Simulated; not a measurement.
# CeAg (Pm-3m): phonons and vibrational spectra

Aim: the phonons of CeAg (Pm-3m) at a cell relaxed beforehand at this level. After the zone centre comes a 4×4×4 q mesh on a 12×12×12 k mesh.

Calculated with an electronic-structure code; DFT PBEsol, scalar-relativistic, plane waves, PAW.

In doubt: a part-filled 4f shell, where there is one, can sit in one of many states, so energies may not be the lowest and differences between runs may mislead; derivatives with an open 4f shell can jump between states, which bears on forces and vibrations.

## Step 1: The structure

Symmetry: Pm-3m, No. 221, cubic system. The conventional cell has a = 3.653 Å, b = 3.653 Å, c = 3.653 Å, α = 90.00°, β = 90.00°, γ = 90.00°. Ce has 8 Ag at 3.16 Å nearest. Nearest to Ag lie 8 Ce at 3.16 Å. Farther neighbours are not listed.

Coordinates:

```cif
data_structure
_symmetry_space_group_name_H-M 'P 1'
_symmetry_Int_Tables_number 1
_cell_length_a 3.6534
_cell_length_b 3.6534
_cell_length_c 3.6534
_cell_angle_alpha 90.000
_cell_angle_beta 90.000
_cell_angle_gamma 90.000
_cell_volume 48.76
loop_
_atom_site_label
_atom_site_type_symbol
_atom_site_fract_x
_atom_site_fract_y
_atom_site_fract_z
_atom_site_occupancy
Ce1 Ce 0.50000 0.50000 0.50000 1
Ag2 Ag 0.00000 0.00000 0.00000 1
```

## Step 2: Zone-centre response

The cell comes from relaxations at this level that are not shown. The zone centre comes first: it holds the modes that light can see, as far as symmetry allows. No field response is asked, since the mesh shows no gap.

File input.yaml:

```yaml
crystal:
  lattice:
    - [3.6533761017, 0.0, 0.0]
    - [0.0, 3.6533761017, 0.0]
    - [0.0, 0.0, 3.6533761017]
  atoms:
    - { symbol: Ce, position: [0.5, 0.5, 0.5], spin: 0.93 }
    - { symbol: Ag, position: [0.0, 0.0, 0.0] }
kpoints:
  mp_grid: { grid: [12, 12, 12] }
hamiltonian:
  xc: pbesol
scf:
  occupations: { method: gaussian, width: 0.15 }
output:
  eigenvalues: true
  populations: true
magnetization:
  spin_polarized: true
phonons:
  method: dfpt
```

Launch:

```console
$ dft run input.yaml --threads 8 --pin off --max-ram 14336MiB --backend cpu --events-out ev --progress --plain --runs-dir out
```

Numbers of over 12 decimals in the logs are rounded to 6 here.

Log:

```text
Warning: where an SCF of this run starts from atoms to list the orders of its open shells, Ce (site 0, from 0) starts with 0.97 μB on its 4f shell, in the place of the 0.93 μB that the deck gives it: an open f shell starts with all that it can hold by Hund's first rule. To start from spheres of the given moment, type scf.initial_density.shell_occupations: []
Ce: projections on atomic orbitals take those of the free atom [Kr 4d10] 4f1 5s2 5p6 5d1 6s2, of charge +0.00 (hamiltonian.pseudopotentials.projection_atoms); the dataset's partial waves leave at most 1.4e-5 of an orbital's norm unspanned inside its sphere
band count auto-derived: 26 (N_el = 31.0; filled up to band 16; 20 by the electrons, moments and atoms)
Engine: dft, aarch64-unknown-linux-gnu
Pseudopotentials: kind: paw
Pseudopotential: Ce, paw, valence charge 12, recommended cutoff 420 eV (normal), Ce.paw
Pseudopotential: Ag, paw, valence charge 19, recommended cutoff 420 eV (normal), Ag.paw
Functional definition: PBEsol
  exchange = pbesol_x
  correlation = pbesol_c
Crystal: 2 atoms, lattice volume = 48.762 Å³
Basis set: ecut = 420 eV, 949 PW (Γ), exchange–correlation on 50×50×50 points (8 copies of the dense FFT grid, shifted against one another)
Bands: 26, of which v1, the nominal top of the filled ones, is band 16 counted from 1 (15 counted from 0)
Symmetry: 48 space group operations
Space group: Pm-3m (ITA 221), of the structure as read, at distance tolerance 3.7e-5 Å
Magnetic group: BNS 221.92 (UNI 1594), of the structure as read, at distance tolerance 3.7e-5 Å
k-points: 84 of 1728
Non-local potential: Ce, projectors of the file, l = 0: 3, l = 1: 2, l = 2: 2, l = 3: 3
Non-local potential: Ag, projectors of the file, l = 0: 3, l = 1: 2, l = 2: 2, l = 3: 1
PAW form: soft (Blöchl's): semilocal exchange-correlation on the pseudo side does not see the compensation charge
PAW frozen core: Ce, regenerated for the run's functional, and the local potential with it (the file was generated under x = pbe(κ = 0.804, μ = 0.219515), c = pbe(β = 0.066725))
PAW frozen core: Ag, regenerated for the run's functional, and the local potential with it (the file was generated under x = pbe(κ = 0.804, μ = 0.219515), c = pbe(β = 0.066725))
PAW one-centre angular grid: Ce, 590 points (default); XC on 64 Gauss nodes
PAW one-centre angular grid: Ag, 590 points (default); XC on 64 Gauss nodes
Initial density: superposition of atomic densities (chi_scale 0.1, normalization cell, long waves kept (reshape's long-wave potential 0.00 eV rms))
Starting moments: Σ|m| = 0.93 μB on 1 of 2 sites
Initial wavefunctions: pseudopotential atomic-orbital guess
Functional: x = pbesol(κ = 0.804, μ = 0.123457), c = pbesol(β = 0.046)
SCF 1 converged in 13 iterations: F = -14007.059772 eV  dr2 = 1.06e-8
  greatest PAW one-centre occupation: 1.001 electrons in one spin orbital (limit 2), on the Ag atom at site 1 (counted from 0), in its partial waves of l = 0
a single point of the input's cell can leave the moments in the input for a lower state (scf.lower_state_search): this run first made a single point of its cell. This run's own SCFs start from the density of the state that the single point found, with the moments in the input. The single point stayed on the moments in the input.
k-points: 196 of 1728 (irreducible under 8 space group operations, time reversal used)
Initial density: read from a saved state, or passed on in memory by an earlier SCF of this step, an earlier step, the calling program or the single point that the run made first
Stability of the state it starts from, as read at its close in the collinear treatment: not read negative (Ritz values of 1 − χ₀K, real part plus size of imaginary part, from 0.57 to 0.63, by its mixing steps under the symmetry group of the SCF that read it); its run was given moments
Starting moments: Σ|m| = 0.93 μB on 1 of 2 sites; this step starts from the density that it was given
iter 1 solved again at ethr=7.18e-10 eV; its pass at ethr=3.10e-3 eV (dr2=2.23e-7 eV) is discarded
SCF iter   1: F=—  HF=-14007.059772 eV  |F-HF|=—  |Δ(HF+E_count)|=         —  Δρ=4.74e-7 (↑3.85e-7 ↓4.74e-7)  dr2=2.11e-10  dr2_m=2.61e-11  M=1.012 μB ∫|m|=1.016 μB  β_m=0.65  ethr=7.18e-10  ⟨swp⟩=5.2  Hψ=82182  notcnv=0
preconditioner: auto → Kerker (q_TF=auto, 2.530 Å⁻¹)  [metal: Δε(μ)=0.001 eV  Ē_g=9.146 eV  σ=0.150 eV  W_gap=0.01  n_scr=18 (ndim 8)  ℏωp=24.4 eV  f_vac=0.004  D(μ)=7.96/eV (n_scr^D=122)]
spin=Collinear: Kerker preconditioning applied to the charge; magnetization (m = ρ↑ − ρ↓) channel mixes plain (no charge-response kernel on spin).
SCF iter   2: F=—  HF=-14007.059772 eV  |F-HF|=—  |Δ(HF+E_count)|=   6.05e-7  Δρ=1.65e-7 (↑1.65e-7 ↓1.60e-7)  dr2=5.05e-11  dr2_m=1.87e-12  M=1.012 μB ∫|m|=1.016 μB  β_m=0.51  ethr=1.00e-12  ⟨swp⟩=3.0  Hψ=19022  notcnv=0
SCF iter   3: F=—  HF=-14007.059772 eV  |F-HF|=—  |Δ(HF+E_count)|=  3.64e-12  Δρ=1.34e-7 (↑1.34e-7 ↓9.50e-8)  dr2=2.18e-11  dr2_m=1.19e-12  M=1.012 μB ∫|m|=1.016 μB  β_m=0.75  ethr=1.00e-12  ⟨swp⟩=1.0  Hψ=10192  notcnv=0
SCF iter   4: F=—  HF=-14007.059772 eV  |F-HF|=—  |Δ(HF+E_count)|=  3.09e-11  Δρ=6.01e-8 (↑6.01e-8 ↓2.61e-8)  dr2=2.72e-12  dr2_m=2.57e-13  M=1.012 μB ∫|m|=1.016 μB  β_m=0.88  ethr=1.00e-12  ⟨swp⟩=1.2  Hψ=10260  notcnv=0
SCF iter   5: F=-14007.059772 eV  HF=-14007.059772 eV  |F-HF|=0.00e0  |Δ(HF+E_count)|=  1.82e-12  Δρ=1.05e-8 (↑1.05e-8 ↓9.90e-9)  dr2=1.22e-13  dr2_m=5.75e-15  M=1.012 μB ∫|m|=1.016 μB  ethr=1.00e-12  ⟨swp⟩=4.5  Hψ=40584  notcnv=0
SCF 2 converged in 5 iterations: F = -14007.059772 eV  dr2 = 1.22e-13
DFPT response loops at Γ: preconditioner auto → Kerker (q_TF=auto, 2.530 Å⁻¹) (partly filled bands, converged f_vac=0.004); β = 1.00, the filter's whole step (`scf.mixing.beta` (0.30) is not read by the response loops under this deck's `scf.mixing.preconditioner`; to damp them name `kerker` or `kerker_dos`, under which they read `scf.mixing.beta`, and type it under 1.00, their step now; both keys bind the ground state too); Broyden in place of MSR1
SCF converged after 5 iterations
Magnetization: 1.0125 μB (16.0062 up, 14.9938 down)
Absolute magnetization: 1.0185 μB (∫|ρ↑−ρ↓|, with the PAW one-centre terms)
Spin contamination: 0.0092 ħ² per cell (⟨S²⟩ above its minimum at these occupations)
Per-site moments (μB) at R_I (Å): [(0.844463, 1.305116), (0.015633, 1.305116)]
Free energy (F): -14007.059772 eV
Harris-Foulkes:  -14007.059772 eV  (|F-HF|=0.00e0)
Internal energy: -14006.970206 eV  (E = F + TS)
E sigma→0 (E₀):  -14007.014989 eV
Entropy (-TS):   -0.089566 eV (-44.783 meV/atom)
Fermi energy:    14.934098 eV
--- Per-component energies (eV) ---
  E_band       = -289.116259
  E_kinetic    = 896.533987
  E_local      = -3178.359900  (includes V_loc(G=0)·N_el)
  E_nonlocal   = 44.224900
  E_hartree    = 1403.063455
  E_xc         = -404.803963
  E_vxc        = -480.763955  (∫ρ·V_xc dr)
  E_paw        = -9223.782176  (= ΣΔE_a)
  E_vpaw       = -376.878492  (= ΣTr[D̂ρ^β])
  E_aug_tail   = 0.000282  (compensation charges beyond the density's cutoff)
  E_ewald      = -3544.395826
  E_core_change = 0.549035  (= ΣΔE_core)
  E_smearing   = -0.089566  (= −TS)
  E_closure    = 0.000000  (closes the sum)
  Σ components = -14007.059772   (vs F -14007.059772, Δ=0.00e0)
--- Band table (eV; the first three rows and the last of 392) ---
  k-point 0 ↑: bands = [... 12 lower, 10.1317, 10.1317, 15.0233, 15.0233, 15.1090, 15.1090, 15.1090, 15.1105, ... 6 higher]
  k-point 1 ↑: bands = [... 12 lower, 10.1291, 10.1354, 14.9863, 15.0090, 15.1162, 15.1162, 15.1197, 15.1199, ... 6 higher]
  k-point 2 ↑: bands = [... 12 lower, 10.1230, 10.1456, 14.8990, 14.9867, 15.1297, 15.1385, 15.1385, 15.1458, ... 6 higher]
  k-point 195 ↓: bands = [... 12 lower, 10.6113, 13.1370, 13.1370, 13.1370, 14.6502, 15.6657, 15.6657, 15.6657, ... 6 higher]
--- Phonons (Γ-DFPT): 2 representative perturbations + reference, on 196 of 1728 k-points (Σ response iterations 6) ---
  k mesh reduced under 8 symmetry operations, with k and −k counted as one. Each operation leaves every solved perturbation unchanged. A smaller set is not used because it would not reduce the number of displacements times k-points to solve
  ASR residual: 1.008e-4 → 0.000e0 eV/Å²; symmetrization residual: 1.766e-6 eV/Å²
  ASR residual per site (eV/Å²): 5.59e-6 1.01e-4
  Γ frequencies (cm⁻¹): 0.00 0.00 0.00 110.19 110.19 110.19
  non-analytic LO–TO correction: not included (Born effective charges unavailable; polar crystals: no LO–TO splitting at Γ)
--- Löwdin populations: 2 sites ---
  site symbol       q [e]    m [muB]
     0     Ce     12.3417     1.0080
     1     Ag     18.5362    -0.0053
  spilling = 0.003937 (of n_electrons = 31.000000)
```

Run time: 20 s. Hardware: 8 threads of Arm Neoverse V2, shared host; peak memory 1.4 GiB.

In the SCF lines HF is the Harris–Foulkes energy and dr2 the Hartree energy of the density residual, in eV; the loop may stop once dr2 is under the threshold and the program's other checks hold. Hψ counts applications of the Hamiltonian.

This step gave:

| Quantity | Value |
| --- | --- |
| magnetization | 1.012 μB |
| absolute magnetization | 1.018 μB |
| site moments | 0.8445, 0.01563 μB |
| volume per atom | 24.38 Å³ |
| gap on the k-mesh | 0 eV |
| sum-rule residual before enforcement | 1.01e-4 eV/Å² |
| point group | m-3m |
| highest optical mode at the zone centre (no LO-TO term) | 110.2 cm⁻¹ |
| lowest optical zone-centre mode | 110.2 cm⁻¹ |

Patterns of degenerate modes are one choice out of their space. Modes at Γ, with each element's share of the kinetic energy:

| mode | frequency (cm⁻¹) | symmetry | Ce % | Ag % |
| --- | --- | --- | --- | --- |
| 1 | 0.0 | acoustic | 57 | 43 |
| 2 | 0.0 | acoustic | 57 | 43 |
| 3 | 0.0 | acoustic | 57 | 43 |
| 4 | 110.2 | T1u | 43 | 57 |
| 5 | 110.2 | T1u | 43 | 57 |
| 6 | 110.2 | T1u | 43 | 57 |

Displacements in mode 5 (110.2 cm⁻¹), the largest set to 1:
```
Ce1 -0.77  0.00  0.00
Ag2  1.00  0.00  0.00
```

Before it was imposed, the acoustic sum rule was missed by 1.0e-4 eV/Å². Small misses are needed for a sound result but don't prove that mesh and cutoff are converged. The lowest optical mode is real, 110 cm⁻¹.

(Part 1 of 2 ends here.)

[Logs are printed without paths, hosts, clocks, repeated set-up lines and the standing remarks that a program may print on its own settings, such as how far it seeks lower states.]

[Hosts, paths, dates, database ids (printed as entryN), source tags and the programs' standing remarks are cut or masked in the printed files.]
